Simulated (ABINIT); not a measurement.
# K2S (Fm-3m): G0W0 with ABINIT, start to end, part 2 of 3

Wanted: ground state, empty states, screening and self-energy for K2S (Fm-3m).

ABINIT 10.8.3; PBE and many-body steps on it, plane waves. Known limits of the many-body steps: not at the basis limit; coarse k mesh.

So far. Step 2 (Ground state): The gap is indirect, with the least direct gap 0.20 eV higher.

### Step 3. Bands along the symmetry lines

Level of this step: DFT, PBE, plane waves, norm-conserving pseudopotentials (ABINIT).

The cheap functional maps the bands first; the places of the edges decide which points the dearer methods must see.

File run.abi:

```
acell 3*1.0 Angstrom
rprim 
  -0.000000000000 3.695500000000 3.695500000000
  3.695500000000 -0.000000000000 3.695500000000
  3.695500000000 3.695500000000 -0.000000000000
ntypat 2
znucl 19 16
natom 3
typat 1 1 2
xred 
  0.250000000000 0.250000000000 0.250000000000
  0.750000000000 0.750000000000 0.750000000000
  0.000000000000 0.000000000000 0.000000000000
pp_dirpath "pseudos"
pseudos "K.upf, S.upf"
ecut 33
iscf -2
irdden 1
kptopt 0
nkpt 50
kpt 
  0.00000000 0.00000000 0.00000000
  0.06250000 0.00000000 0.06250000
  0.12500000 0.00000000 0.12500000
  0.18750000 0.00000000 0.18750000
  0.25000000 0.00000000 0.25000000
  0.31250000 0.00000000 0.31250000
  0.37500000 0.00000000 0.37500000
  0.43750000 0.00000000 0.43750000
  0.50000000 0.00000000 0.50000000
  0.51562500 0.03125000 0.51562500
  0.53125000 0.06250000 0.53125000
  0.54687500 0.09375000 0.54687500
  0.56250000 0.12500000 0.56250000
  0.57812500 0.15625000 0.57812500
  0.59375000 0.18750000 0.59375000
  0.60937500 0.21875000 0.60937500
  0.62500000 0.25000000 0.62500000
  0.37500000 0.37500000 0.75000000
  0.32812500 0.32812500 0.65625000
  0.28125000 0.28125000 0.56250000
  0.23437500 0.23437500 0.46875000
  0.18750000 0.18750000 0.37500000
  0.14062500 0.14062500 0.28125000
  0.09375000 0.09375000 0.18750000
  0.04687500 0.04687500 0.09375000
  0.00000000 0.00000000 0.00000000
  0.06250000 0.06250000 0.06250000
  0.12500000 0.12500000 0.12500000
  0.18750000 0.18750000 0.18750000
  0.25000000 0.25000000 0.25000000
  0.31250000 0.31250000 0.31250000
  0.37500000 0.37500000 0.37500000
  0.43750000 0.43750000 0.43750000
  0.50000000 0.50000000 0.50000000
  0.50000000 0.46875000 0.53125000
  0.50000000 0.43750000 0.56250000
  0.50000000 0.40625000 0.59375000
  0.50000000 0.37500000 0.62500000
  0.50000000 0.34375000 0.65625000
  0.50000000 0.31250000 0.68750000
  0.50000000 0.28125000 0.71875000
  0.50000000 0.25000000 0.75000000
  0.50000000 0.21875000 0.71875000
  0.50000000 0.18750000 0.68750000
  0.50000000 0.15625000 0.65625000
  0.50000000 0.12500000 0.62500000
  0.50000000 0.09375000 0.59375000
  0.50000000 0.06250000 0.56250000
  0.50000000 0.03125000 0.53125000
  0.50000000 0.00000000 0.50000000
istwfk *1
nband 19
nbdbuf 2
tolwfr 1e-08
nstep 40
prtwf 0
prtvol 0
indata_prefix "in"
outdata_prefix "out"
tmpdata_prefix "tmp"
```

Run with:

```sh
OMP_NUM_THREADS=1 mpirun -n 4 abinit run.abi > log
```

Numbers of over 12 decimals in the logs are rounded to 6 here.

The program printed:

```text
.Version 10.8.3 of ABINIT. v10.8.2 released Aug 2026.

 Symmetries : space group Fm -3 m (#225); Bravais cF (face-center cubic)
[... echo of the input left out ...]
== DATASET  1 ==================================================================
-   mpi_nproc: 4, omp_nthreads: 1 (-1 if OMP is not activated)

--- !DatasetInfo
iteration_state: {dtset: 1, }
dimensions: {natom: 3, nkpt: 50, mband: 19, nsppol: 1, nspinor: 1, nspden: 1, mpw: 6218, }
cutoff_energies: {ecut:  33.0, pawecutdg:  -1.0, }
electrons: {nelect:   2.40000000E+01, charge:   0.00000000E+00, occopt:   1.00000000E+00, tsmear:   1.00000000E-02, }

 Real(R)+Recip(G) space primitive vectors, cartesian coordinates (Bohr,Bohr^-1):
 R(1)=  0.0000000  6.9834829  6.9834829  G(1)= -0.0715975  0.0715975  0.0715975
 R(2)=  6.9834829  0.0000000  6.9834829  G(2)=  0.0715975 -0.0715975  0.0715975
 R(3)=  6.9834829  6.9834829  0.0000000  G(3)=  0.0715975  0.0715975 -0.0715975
 Unit cell volume ucvol=  6.8115542E+02 bohr^3
 Angles (23,13,12)=  6.00000000E+01  6.00000000E+01  6.00000000E+01 degrees

 getcut: wavevector=  0.0000  0.0000  0.0000  ngfft=  54  54  54
         ecut(hartree)=     33.000   => boxcut(ratio)=   2.11511

--- Pseudopotential description ------------------------------------------------
- K Generated using ONCVPSP code by D. R. Hamann
- 19.00000   9.00000  171031                  znucl, zion, pspdat
12 -101130 2 -1 2222                          pspcod,pspxc,lmax,lloc,mmax
     nproj     2     2     2
  pspatm : epsatm=    8.42413758
         --- l  ekb(1:nproj) -->
             0   10.871123    0.806704
             1    4.379001    0.553647
             2   -3.405842   -1.029115
 pspatm: atomic psp has been read  and splines computed

- S Generated using ONCVPSP code by D. R. Hamann
- 16.00000   6.00000  171031                  znucl, zion, pspdat
12 -101130 2 -1 1146                          pspcod,pspxc,lmax,lloc,mmax
     nproj     2     2     2
  pspatm : epsatm=    9.01821529
         --- l  ekb(1:nproj) -->
[...]
pspatm: atomic psp has been read  and splines computed

--------------------------------------------------------------------------------

================================================================================
 prteigrs : about to open file out_EIG
 Non-SCF case, kpt    1 (  0.00000  0.00000  0.00000), residuals and eigenvalues=
  6.68E-09  6.38E-09  4.64E-09  5.85E-09  7.50E-09  4.96E-09  4.64E-09  9.06E-09
  4.65E-09  5.64E-09  4.76E-09  7.39E-09  7.48E-09  5.22E-09  6.10E-09  4.10E-09
[...]
-1.0117E+00 -1.0086E+00 -4.0887E-01 -4.0887E-01 -4.0887E-01 -4.0001E-01
 -4.0001E-01 -4.0001E-01 -2.9173E-01  5.4339E-02  5.4339E-02  5.4339E-02
  1.4977E-01  2.6265E-01  2.6265E-01  3.3668E-01  3.3668E-01  3.3668E-01
  3.7074E-01
 Non-SCF case, kpt    2 (  0.06250  0.00000  0.06250), residuals and eigenvalues=
  7.07E-09  6.29E-09  6.15E-09  6.89E-09  4.10E-09  8.60E-09  5.34E-09  8.94E-09
[...]
3.6354E-01
 Non-SCF case, kpt    3 (  0.12500  0.00000  0.12500), residuals and eigenvalues=
[...]
3.4539E-01
[...]
Non-SCF case, kpt   49 (  0.50000  0.03125  0.53125), residuals and eigenvalues=
[...]
3.4787E-01
 Non-SCF case, kpt   50 (  0.50000  0.00000  0.50000), residuals and eigenvalues=
[...]
-3.9863E-01 -3.9747E-01 -2.8262E-01  3.4217E-02  6.1744E-02  6.1744E-02
  1.9096E-01  2.5661E-01  3.0501E-01  3.0505E-01  3.4126E-01  3.4126E-01
  3.4776E-01

--- !ResultsGS
iteration_state: {dtset: 1, }
comment   : Summary of ground state results
lattice_vectors:
- [ -0.0000000,   6.9834829,   6.9834829, ]
- [  6.9834829,  -0.0000000,   6.9834829, ]
- [  6.9834829,   6.9834829,  -0.0000000, ]
lattice_lengths: [   9.87614,    9.87614,    9.87614, ]
lattice_angles: [ 60.000,  60.000,  60.000, ] # degrees, (23, 13, 12)
lattice_volume:   6.8115542E+02
convergence: {deltae:  0.000E+00, res2:  0.000E+00, residm:  9.983E-09, diffor:  0.000E+00, }
etotal    :  -7.12650609E+01
entropy   :   0.00000000E+00
fermie    :   6.17436031E-02
cartesian_stress_tensor: null
pressure_GPa: null
xred      :
- [  2.5000E-01,   2.5000E-01,   2.5000E-01,  K]
- [  7.5000E-01,   7.5000E-01,   7.5000E-01,  K]
- [  0.0000E+00,   0.0000E+00,   0.0000E+00,  S]
cartesian_forces: null
force_length_stats: {min: null, max: null, mean: null, }

 Integrated electronic density in atomic spheres:
 ------------------------------------------------
 Atom  Sphere_radius  Integrated_density
[...]
================================================================================

 ----iterations are completed or convergence reached----

 Mean square residual over all n,k,spin=   66.807E-10; max=  99.828E-10
 reduced coordinates (array xred) for    3 atoms
[...]
cartesian coordinates (angstrom) at end:
    1      1.847750     1.847750     1.847750
    2      5.543250     5.543250     5.543250
    3      0.000000     0.000000     0.000000
 length scales=  1.889726125908  1.889726125908  1.889726125908 bohr
              =  1.000000000000  1.000000000000  1.000000000000 angstroms
 prteigrs : about to open file out_EIG
 Eigenvalues (hartree) for nkpt=  50  k points:
 kpt#   1, nband= 19, wtk=  1.00000, kpt=  0.0000  0.0000  0.0000 (reduced coord)
[...]
kpt#   2, nband= 19, wtk=  1.00000, kpt=  0.0625  0.0000  0.0625 (reduced coord)
[...]
kpt#   3, nband= 19, wtk=  1.00000, kpt=  0.1250  0.0000  0.1250 (reduced coord)
[...]
kpt#  49, nband= 19, wtk=  1.00000, kpt=  0.5000  0.0313  0.5313 (reduced coord)
[...]
0.33966    0.34130    0.34787
 kpt#  50, nband= 19, wtk=  1.00000, kpt=  0.5000  0.0000  0.5000 (reduced coord)
  -1.01065   -1.00963   -0.41649   -0.41117   -0.41117   -0.39863   -0.39863   -0.39747
  -0.28262    0.03422    0.06174    0.06174    0.19096    0.25661    0.30501    0.30505
   0.34126    0.34126    0.34776

== END DATASET(S) ==============================================================
================================================================================

 -outvars: echo values of variables after computation  --------
            nband          19
             nkpt          50
          spgroup         225
 [... the other variables as echoed above ...]

 Calculation completed.
```

It took 88 s on 4 MPI ranks of Arm Neoverse N1, shared host; peak memory 0.37 GiB.

This step gave:

```yaml
gap: 2.395 eV
k_of_the_valence_top: 0.5, 0, 0.5
k_of_the_conduction_bottom: 0, 0, 0
least_direct_gap: 2.597 eV
```

The gap is 2.395 eV, as in the run before at this level.

Electronic bands along the path, in eV, zero at the top of the highest filled band:

```tsv
point	band 9	band 10	band 11	band 12	band 13	band 14	band 15	band 16
Γ	-9.62	-0.20	-0.20	-0.20	2.40	5.47	5.47	7.48
halfway	-9.48	-0.59	-0.10	-0.10	3.69	5.01	5.93	6.52
X	-9.37	-0.75	0.00	0.00	3.52	5.30	6.62	6.62
halfway	-9.37	-0.69	-0.06	0.00	3.57	5.36	6.50	6.65
U	-9.37	-0.55	-0.21	-0.02	3.74	5.47	6.32	6.72
jump to K	-9.37	-0.55	-0.21	-0.02	3.74	5.47	6.32	6.72
halfway	-9.48	-0.51	-0.16	-0.12	3.80	5.41	5.57	6.77
Γ	-9.62	-0.20	-0.20	-0.20	2.40	5.47	5.47	7.48
halfway	-9.51	-0.49	-0.14	-0.14	3.45	5.58	5.58	6.48
L	-9.42	-0.62	-0.07	-0.07	4.73	5.04	5.82	5.82
halfway	-9.39	-0.50	-0.23	-0.04	4.10	5.48	5.98	6.15
W	-9.37	-0.38	-0.38	-0.01	3.72	5.78	5.78	6.74
halfway	-9.37	-0.64	-0.11	-0.01	3.61	5.43	6.28	6.83
X	-9.37	-0.75	0.00	0.00	3.52	5.30	6.62	6.62
```

The electronic bands as a text plot (rows in eV, shown from -8.0 to 6.8 only):

```
    6.5 |     ++++++++++++++++++            +          ++++  ++++
    5.8 |  ++++++++         +++++           +++++++++++++++++
    5.2 |+++++++++ +++++++++++++++++++++++++    +++++++      ++++
    4.6 |                                       +++++
    4.0 |       +++       +++++++            +++     ++++++++
    3.4 |    +++   +++++++       ++         +                ++++
    2.8 | +++                      +++  ++++
    2.2 |+                            ++
    1.5 |
    0.9 |
    0.3 |            **                                         *
   -0.3 |************ *******************************************
   -0.9 |       *********                        *           ****
   -1.5 |
   -2.2 |
   -2.8 |
   -3.4 |
   -4.0 |
   -4.6 |
   -5.2 |
   -5.8 |
   -6.5 |
   -7.1 |
   -7.7 |
         Γ           X  U|K            Γ         L        W     X
```

### Step 4. Empty states on the mesh, 2×2×2 mesh, 57 bands

The sums over transitions need many empty states on a uniform mesh; this step solves for them.

File run.abi:

```
acell 3*1.0 Angstrom
rprim 
  -0.000000000000 3.695500000000 3.695500000000
  3.695500000000 -0.000000000000 3.695500000000
  3.695500000000 3.695500000000 -0.000000000000
ntypat 2
znucl 19 16
natom 3
typat 1 1 2
xred 
  0.250000000000 0.250000000000 0.250000000000
  0.750000000000 0.750000000000 0.750000000000
  0.000000000000 0.000000000000 0.000000000000
pp_dirpath "pseudos"
pseudos "K.upf, S.upf"
ecut 33
ngkpt 2 2 2
nshiftk 1
shiftk 0 0 0
kptopt 1
chksymbreak 0
iscf -2
irdden 1
istwfk *1
nband 57
nbdbuf 4
tolwfr 1e-09
nstep 60
prtvol 0
indata_prefix "in"
outdata_prefix "out"
tmpdata_prefix "tmp"
```

The program printed:

```text
.Version 10.8.3 of ABINIT. v10.8.2 released Aug 2026.

 Symmetries : space group Fm -3 m (#225); Bravais cF (face-center cubic)
[... echo of the input left out ...]
== DATASET  1 ==================================================================
-   mpi_nproc: 4, omp_nthreads: 1 (-1 if OMP is not activated)
-    --> not optimal distribution: autoparal keyword recommended in input file <--

--- !DatasetInfo
iteration_state: {dtset: 1, }
dimensions: {natom: 3, nkpt: 3, mband: 57, nsppol: 1, nspinor: 1, nspden: 1, mpw: 6218, }
cutoff_energies: {ecut:  33.0, pawecutdg:  -1.0, }
electrons: {nelect:   2.40000000E+01, charge:   0.00000000E+00, occopt:   1.00000000E+00, tsmear:   1.00000000E-02, }

 Real(R)+Recip(G) space primitive vectors, cartesian coordinates (Bohr,Bohr^-1):
 R(1)=  0.0000000  6.9834829  6.9834829  G(1)= -0.0715975  0.0715975  0.0715975
 R(2)=  6.9834829  0.0000000  6.9834829  G(2)=  0.0715975 -0.0715975  0.0715975
 R(3)=  6.9834829  6.9834829  0.0000000  G(3)=  0.0715975  0.0715975 -0.0715975
 Unit cell volume ucvol=  6.8115542E+02 bohr^3
 Angles (23,13,12)=  6.00000000E+01  6.00000000E+01  6.00000000E+01 degrees

 getcut: wavevector=  0.0000  0.0000  0.0000  ngfft=  54  54  54
         ecut(hartree)=     33.000   => boxcut(ratio)=   2.11511

--- Pseudopotential description ------------------------------------------------
- K Generated using ONCVPSP code by D. R. Hamann
- 19.00000   9.00000  171031                  znucl, zion, pspdat
12 -101130 2 -1 2222                          pspcod,pspxc,lmax,lloc,mmax
     nproj     2     2     2
  pspatm : epsatm=    8.42413758
         --- l  ekb(1:nproj) -->
             0   10.871123    0.806704
             1    4.379001    0.553647
             2   -3.405842   -1.029115
 pspatm: atomic psp has been read  and splines computed

- S Generated using ONCVPSP code by D. R. Hamann
- 16.00000   6.00000  171031                  znucl, zion, pspdat
12 -101130 2 -1 1146                          pspcod,pspxc,lmax,lloc,mmax
     nproj     2     2     2
  pspatm : epsatm=    9.01821529
         --- l  ekb(1:nproj) -->
[...]
pspatm: atomic psp has been read  and splines computed

--------------------------------------------------------------------------------

================================================================================
 prteigrs : about to open file out_EIG
 Non-SCF case, kpt    1 (  0.00000  0.00000  0.00000), residuals and eigenvalues=
  1.84E-10  9.63E-10  2.49E-10  2.98E-10  6.88E-10  2.32E-10  3.68E-10  7.71E-10
  5.95E-10  1.38E-10  3.94E-10  7.95E-10  2.95E-10  6.13E-10  9.14E-10  2.61E-10
  4.85E-10  7.93E-10  1.22E-10  2.30E-10  5.98E-10  2.86E-10  4.50E-10  6.17E-10
[...]
5.09E-05
 -1.0117E+00 -1.0086E+00 -4.0887E-01 -4.0887E-01 -4.0887E-01 -4.0001E-01
 -4.0001E-01 -4.0001E-01 -2.9173E-01  5.4339E-02  5.4339E-02  5.4339E-02
  1.4977E-01  2.6265E-01  2.6265E-01  3.3668E-01  3.3668E-01  3.3668E-01
[...]
8.7488E-01  8.7488E-01  9.1997E-01  9.7092E-01  9.7092E-01  1.0260E+00
  1.0260E+00  1.0260E+00  1.0359E+00  1.0359E+00  1.0359E+00  1.0428E+00
[...]
prteigrs : prtvol=0 or 1, do not print more k-points.

--- !ResultsGS
iteration_state: {dtset: 1, }
comment   : Summary of ground state results
lattice_vectors:
- [ -0.0000000,   6.9834829,   6.9834829, ]
- [  6.9834829,  -0.0000000,   6.9834829, ]
- [  6.9834829,   6.9834829,  -0.0000000, ]
lattice_lengths: [   9.87614,    9.87614,    9.87614, ]
lattice_angles: [ 60.000,  60.000,  60.000, ] # degrees, (23, 13, 12)
lattice_volume:   6.8115542E+02
convergence: {deltae:  0.000E+00, res2:  0.000E+00, residm:  9.901E-10, diffor:  0.000E+00, }
etotal    :  -7.12650609E+01
entropy   :   0.00000000E+00
fermie    :   6.17436031E-02
cartesian_stress_tensor: null
pressure_GPa: null
xred      :
- [  2.5000E-01,   2.5000E-01,   2.5000E-01,  K]
- [  7.5000E-01,   7.5000E-01,   7.5000E-01,  K]
- [  0.0000E+00,   0.0000E+00,   0.0000E+00,  S]
cartesian_forces: null
force_length_stats: {min: null, max: null, mean: null, }

 Integrated electronic density in atomic spheres:
 ------------------------------------------------
 Atom  Sphere_radius  Integrated_density
[...]
================================================================================

 ----iterations are completed or convergence reached----

 Mean square residual over all n,k,spin=   52.676E-11; max=  99.007E-11
 reduced coordinates (array xred) for    3 atoms
[...]
0.750000000000      0.750000000000      0.750000000000
       0.000000000000      0.000000000000      0.000000000000

 cartesian coordinates (angstrom) at end:
    1      1.847750     1.847750     1.847750
    2      5.543250     5.543250     5.543250
    3      0.000000     0.000000     0.000000
 length scales=  1.889726125908  1.889726125908  1.889726125908 bohr
              =  1.000000000000  1.000000000000  1.000000000000 angstroms
 prteigrs : about to open file out_EIG
 Eigenvalues (hartree) for nkpt=   3  k points:
 kpt#   1, nband= 57, wtk=  0.12500, kpt=  0.0000  0.0000  0.0000 (reduced coord)
[...]
0.75415    0.75415    0.87488    0.87488    0.91997    0.97092    0.97092    1.02602
   1.02602    1.02602    1.03589    1.03589    1.03589    1.04279    1.04279    1.04279
   1.07462
 prteigrs : prtvol=0 or 1, do not print more k-points.

== END DATASET(S) ==============================================================
================================================================================

 -outvars: echo values of variables after computation  --------
            nband          57
             nkpt           3
          spgroup         225
 [... the other variables as echoed above ...]

 Calculation completed.
```

It took 20 s on 4 MPI ranks; peak memory 0.3 GiB; 79 s of CPU time.

This step gave:

```
gap                                                           : 2.395 eV
k of the valence top                                          : 0.5, 0.5, 0
k of the conduction bottom                                    : 0, 0, 0
least direct gap                                              : 2.597 eV
k points computed                                             : 3
lowest point of the top converged band, above the valence top : 26.51 eV
```

On this mesh the gap is 2.395 eV.

### Step 5. Screening, 2×2×2 mesh, 53 bands, screening to 87.1 eV

The RPA dielectric matrix is built and inverted for each q.

This step: RPA screening on PBE, plane waves, norm-conserving pseudopotentials.

Changes to run.abi since step 4:

```diff
@@ -21,10 +21,11 @@
 chksymbreak 0
-iscf -2
-irdden 1
 istwfk *1
-nband 57
-nbdbuf 4
-tolwfr 1e-09
-nstep 60
-prtvol 0
+occopt 1
+irdwfk 1
+optdriver 3
+nband 53
+ecuteps 3.2
+inclvkb 2
+awtr 1
+symchi 1
 indata_prefix "in"
```

The program printed:

```text
.Version 10.8.3 of ABINIT. v10.8.2 released Aug 2026.

 Symmetries : space group Fm -3 m (#225); Bravais cF (face-center cubic)
[... echo of the input left out ...]
== DATASET  1 ==================================================================
-   mpi_nproc: 4, omp_nthreads: 1 (-1 if OMP is not activated)

--- !DatasetInfo
iteration_state: {dtset: 1, }
dimensions: {natom: 3, nkpt: 3, mband: 53, nsppol: 1, nspinor: 1, nspden: 1, mpw: 6218, }
cutoff_energies: {ecut:  33.0, pawecutdg:  -1.0, }
electrons: {nelect:   2.40000000E+01, charge:   0.00000000E+00, occopt:   1.00000000E+00, tsmear:   1.00000000E-02, }

 SCREENING: Calculation of the susceptibility and dielectric matrices

 Based on a program developped by R.W. Godby, V. Olevano, G. Onida, and L. Reining.
 Incorporated in ABINIT by V. Olevano, G.-M. Rignanese, and M. Torrent.
.Using double precision arithmetic ; gwpc =  8

[... cell and pseudopotentials left out ...]
--------------------------------------------------------------------------------

 ==== K-mesh for the wavefunctions ====
 Number of points in the irreducible wedge :     3
[... list of points left out ...]
 Together with 48 symmetry operations and time-reversal symmetry
 yields     8 points in the full Brillouin Zone.

 ==== Q-mesh for the screening function ====
 Number of points in the irreducible wedge :     3
[... list of points left out ...]
 Together with 48 symmetry operations and time-reversal symmetry
 yields     8 points in the full Brillouin Zone.

 setmesh: FFT mesh size selected  =    36x   36x   36
          total number of points  =        46656

 vcoul_init : cutoff-mode = AUXILIARY_FUNCTION
 q-points for optical limit:   1
     1)      0.000010    0.000020    0.000030

- screening: taking advantage of time-reversal symmetry
- Maximum band index for partially occupied states nbvw = 12
- Remaining bands to be divided among processors   nbcw = 41
- Number of bands treated by each node ~10

 Number of electrons calculated from density =   24.0000; Expected =   24.0000
 average of density, n =  0.035234
 r_s =    1.8923
 omega_plasma =   18.1067 [eV]

 calculating chi0 at frequencies [eV] :
  1    0.000000E+00    0.000000E+00
  2    0.000000E+00    1.810665E+01

--------------------------------------------------------------------------------
  q-point number  1        q = ( 0.000000, 0.000000, 0.000000) [r.l.u.]
--------------------------------------------------------------------------------
[... chi0 elements left out ...]
 For q-point:  0.000010 0.000020 0.000030
  dielectric constant =   3.5025
  dielectric constant without local fields =   4.2825

  Average fulfillment of the sum rule on Im[epsilon] for q-point    1 :     49.27  [%]
[... wings left out ...]
  q-point number  2        q = ( 0.500000, 0.000000, 0.000000) [r.l.u.]
--------------------------------------------------------------------------------
[... chi0 elements left out ...]
  Average fulfillment of the sum rule on Im[epsilon] for q-point    2 :     58.99  [%]

 [... 1 further q-points ...]
```

The job ended after 7.2 s (4 MPI ranks; peak memory 0.65 GiB; 28 s of CPU time).

Numbers from this step:

- ε∞ with local fields, on this mesh, along the program's q direction: 3.502
- the same without local fields: 4.282
- plasma frequency: 18.11 eV
- plane waves in the screening matrix: 169

Local fields lower ε∞ by 18 %. On a Γ-centred mesh this coarse the value itself is usually too large, while a short band sum pulls it down.

(Continued in part 3 of 3.)

[Paths, hosts, dates, memory and timing lines, banners, echoed tables and standing remarks are left out of the program output.]

[Logs are printed without paths, hosts, clocks, repeated set-up lines and the standing remarks that a program may print on its own settings, such as how far it seeks lower states.]

[Runs of the session that timed out or met a known fault of the program may be left out.]

[Hosts, paths, dates, database ids (printed as entryN), source tags and the programs' standing remarks are cut or masked in the printed files.]

[G0W0 gaps are taken among the corrected bands and points alone; a level outside them can change the order at an edge.]

[Where the unnamed code stands beside ABINIT at settings called matched, ABINIT's density can come from a denser mesh and the files from another edition; pairs whose starting gaps differed by over 0.03 eV were left out, so agreement reads better than it is.]
